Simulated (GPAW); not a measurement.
# A GW run on MgS (P6_3mc) in GPAW, with inputs changed

A base run on MgS (P6_3mc), then changed inputs.

Program: GPAW 26.7.0. Level of theory: LDA and many-body steps on it, plane waves. Results are calculated unless marked as measured.

### Step 1. Set-up

Symmetry: P6_3mc, No. 186, hexagonal system. Conventional cell: a = 4.035 Å, b = 4.035 Å, c = 6.432 Å, α = 90.00°, β = 90.00°, γ = 120.00°. Nearest to Mg lie 4 S at 2.45 to 2.47 Å. Nearest to S lie 4 Mg at 2.45 to 2.47 Å. Farther neighbours and most contacts between anions are not listed.

Coordinates:

```xyz
4
Lattice="4.0346 0.0000 0.0000 -2.0173 3.4941 0.0000 0.0000 0.0000 6.4323" Properties=species:S:1:pos:R:3 pbc="T T T"
Mg    2.0173    1.1647    3.1888
Mg    0.0000    2.3294    6.4050
S     0.0000    2.3294    2.4394
S     2.0173    1.1647    5.6556
```

The cell and positions are those that the Materials Project relaxed with its own functionals (PBE, PBE+U or r2SCAN), kept fixed. This is not the form that MgS usually takes at ambient conditions.

### Step 2. Base

This step: GPAW 26.7.0; G0W0 on LDA, plane waves, PAW.

G0W0 replaces the xc potential by the self-energy, built once from these orbitals. Only a window of levels is corrected, while the sums run over the empty bands that the input names.

The input, run.py:

```python
import json
import numpy as np
from gpaw.mpi import world
from gpaw.response.g0w0 import G0W0

gw = G0W0('full.gpw',
    filename='gw',
    kpts=[0],
    bands=(14, 18),
    ecut=39,
    nbands=50,
    integrate_gamma='WS',
    ppa=True)
gw.calculate()
res = {mode: {k: v for k, v in r.items() if k != 'sigma_eskwn'}
       for mode, r in gw.all_results.items()}

if world.rank == 0:
    with open('result.json', 'w') as f:
        json.dump(res, f, default=lambda x: x.tolist())
```

The run is started by

```console
> mpirun -n 4 gpaw python run.py
```

Numbers of over 12 decimals in the logs are rounded to 6 here.

Output:

```text
Using integrator: PointIntegrator
FrequencyGridDescriptor(from 0.000+0.000j to 0.000+27.211j eV, 2 points)
Nonperiodic BCs:  [False False False]
Using integrator: PointIntegrator
FrequencyGridDescriptor(from 0.000+0.000j to 0.000+27.211j eV, 2 points)
Nonperiodic BCs:  [False False False]
  ___  _ _ _
 |   || | | |
 | | || | | |
 |__ ||_____|
 |___|

BZ k-points: Symmetries present (total): 6

  [... matrices ...]
18 k-points: 3 x 3 x 2 Monkhorst-Pack grid + [0.000000,0.000000,1/4]
6 k-points in the irreducible part of the Brillouin zone
       k-points in crystal coordinates                weights
   0:     0.00000000    0.00000000    0.00000000          1/18
   1:     0.00000000    0.00000000    0.50000000          1/18
   2:     0.33333333    0.00000000    0.00000000          6/18
   3:     0.33333333    0.00000000    0.50000000          6/18
   4:     0.33333333    0.33333333    0.00000000          2/18
   5:     0.33333333    0.33333333    0.50000000          2/18

Distributing spins, k-points and bands (1 x 1 x 4) over 4 processes
Number of blocks: 1

Quasi particle states:
k-points (IBZ indices): [0]
Band range: (14, 18)
  [... matrices ...]
Computational parameters:
Plane wave cut-off: 39 eV
Number of bands: 50
Coulomb cutoff: None
Broadening: 0.1 eV

fxc modes: GW
Kernel: RPA
Using Godby-Needs plasmon-pole approximation:
  Fitting energy: i*E0, E0 = 1.000 Hartree
Summing all q:

Calculating screened Coulomb potential
No Coulomb truncation
FrequencyGridDescriptor(from 0.000+0.000j to 0.000+27.211j eV, 2 points)
Removing empty qpoint cache files...

Calculating chi0 body with:
    Ground state adapter containing:
    Number of spins: 1
    Number of kpoints: 18
    Number of irreducible kpoints: 6
    Number of completely occupied states: 16
    Number of partially occupied states: 16
    Occupied states memory: 3.125 M / cpu

    Linear response parametrization:
    q_c: [0.0, 0.0, 0.0]
    Number of frequency points: 2
    Planewave cutoff: 39.0
    Number of bands: 50
    Number of planewaves: 43
    Broadening (eta): 1e-06
    comm.size: 4
    kncomm.size: 4
    blockcomm.size: 1

    Memory estimate of potentially large arrays:
        chi0_wGG: 0.056427 M / cpu
Integrating chi0 body.

Symmetries of q_c:
    Direct symmetries (Uq -> q): 6
    Indirect symmetries (TUq -> q): 6
In total 12 allowed symmetries.

  [... matrices ...]
6 groups of equivalent kpoints. 66.666667% reduction.

Integral kind: response function
Integrating chi0 head and wings.

Symmetries of q_c:
    Direct symmetries (Uq -> q): 6
    Indirect symmetries (TUq -> q): 6
In total 12 allowed symmetries.

  [... matrices ...]
6 groups of equivalent kpoints. 66.666667% reduction.

Integral kind: response function wings

Calculating chi0 body with:
    Ground state adapter containing:
    Number of spins: 1
    Number of kpoints: 18
    Number of irreducible kpoints: 6
    Number of completely occupied states: 16
    Number of partially occupied states: 16
    Occupied states memory: 3.125 M / cpu

[... the further q-points ...]

Results:
f:      Occupation numbers
eps:     KS-eigenvalues [eV]
vxc:     KS vxc [eV]
exx:     Exact exchange [eV]
sigma:   Self-energies [eV]
dsigma:  Self-energy derivatives
Z:       Renormalization factors
qp:      QP-energies [eV]

k-point 0 (0): (0.000, 0.000, 0.000)                GW
band       f     eps     vxc     exx   sigma  dsigma       Z      qp
                                                                   GW
  14   1.000   1.530 -15.069 -18.191   2.673  -0.260   0.794   1.174
  15   1.000   1.693 -15.157 -18.118   2.576  -0.258   0.795   1.386
  16   0.000   4.845 -10.961  -6.547  -3.042  -0.210   0.826   5.979
  17   0.000   6.119 -10.440  -5.696  -3.084  -0.212   0.825   7.490
```

Run time: 5.7 s. Hardware: 4 MPI ranks of Arm Neoverse V1, shared host; peak memory 0.93 GiB.

Numbers from this step:

```yaml
g0w0_gap_on_the_points_computed: 4.593 eV
least_direct_g0w0_gap_on_the_computed_points: 4.593 eV
z_at_the_valence_top: 0.7947
z_at_the_conduction_bottom: 0.8264
starting_gap_on_the_mesh: 3.153 eV
k_of_the_valence_top: 0, 0, 0
k_of_the_conduction_bottom: 0, 0, 0
```

The gap on the mesh goes from 3.15 eV to 4.59 eV, a correction of +1.44 eV.

### Step 3. Point off the mesh

run.py, as its differences from that of step 2:

```diff
@@ -7,6 +7,6 @@
     filename='gw',
-    kpts=[0],
+    kpts=[[0.137, 0.291, 0]],
     bands=(14, 18),
-    ecut=39,
-    nbands=50,
+    ecut=52,
+    nbands=77,
     integrate_gamma='WS',
```

The run is started by

```console
> mpirun -n 4 gpaw python run.py
```

Output:

```text

--- the script ended with ---
ValueError: Could not find k-point: [0.137, 0.291, 0]
```

The job ended after 12 s (4 MPI ranks; peak memory 0.55 GiB).

The run stopped with an error after 12 s.

The program's words: ValueError: Could not find k-point: [0.137, 0.291, 0]

The fault put into this input: point off the mesh.

### Step 4. Side by side

Times are wall times on 4 MPI ranks of Arm Neoverse V1, shared host, good to a factor of about two.

```csv
run,mesh,bands,screening cutoff (eV),DFT gap (eV),gap on the mesh (eV),direct (eV),time
base,3×3×2,50,39,3.153,4.593,4.593,5.7 s
```

### Step 5. What came out

| Quantity | Value |
| --- | --- |
| base | 4.593 eV |
| known limits | not at the basis limit; coarse k mesh |

**Reading.** Bands and cutoff are finite, so the gap is not at the basis limit. The miss can reach some tenths of an eV and take either sign; the mesh is an error of its own. These stock PAW sets were not made for GW. In the G0W0 run levels were corrected at 1 k point alone, so a gap called «on the mesh» is the least over those, and an edge elsewhere would be missed. The 3×3×2 mesh is coarse for this cell, which bears on the long-range parts of exchange and screening. Mesh or cutoff lie under what a gap needs, so these runs test behaviour and cost; their gaps are not to be quoted.

[Paths, hosts, dates, memory and timing lines, banners, echoed tables and standing remarks are left out of the program output.]

[Logs are printed without paths, hosts, clocks, repeated set-up lines and the standing remarks that a program may print on its own settings, such as how far it seeks lower states.]

[Runs of the session that timed out or met a known fault of the program may be left out.]

[Hosts, paths, dates, database ids (printed as entryN), source tags and the programs' standing remarks are cut or masked in the printed files.]
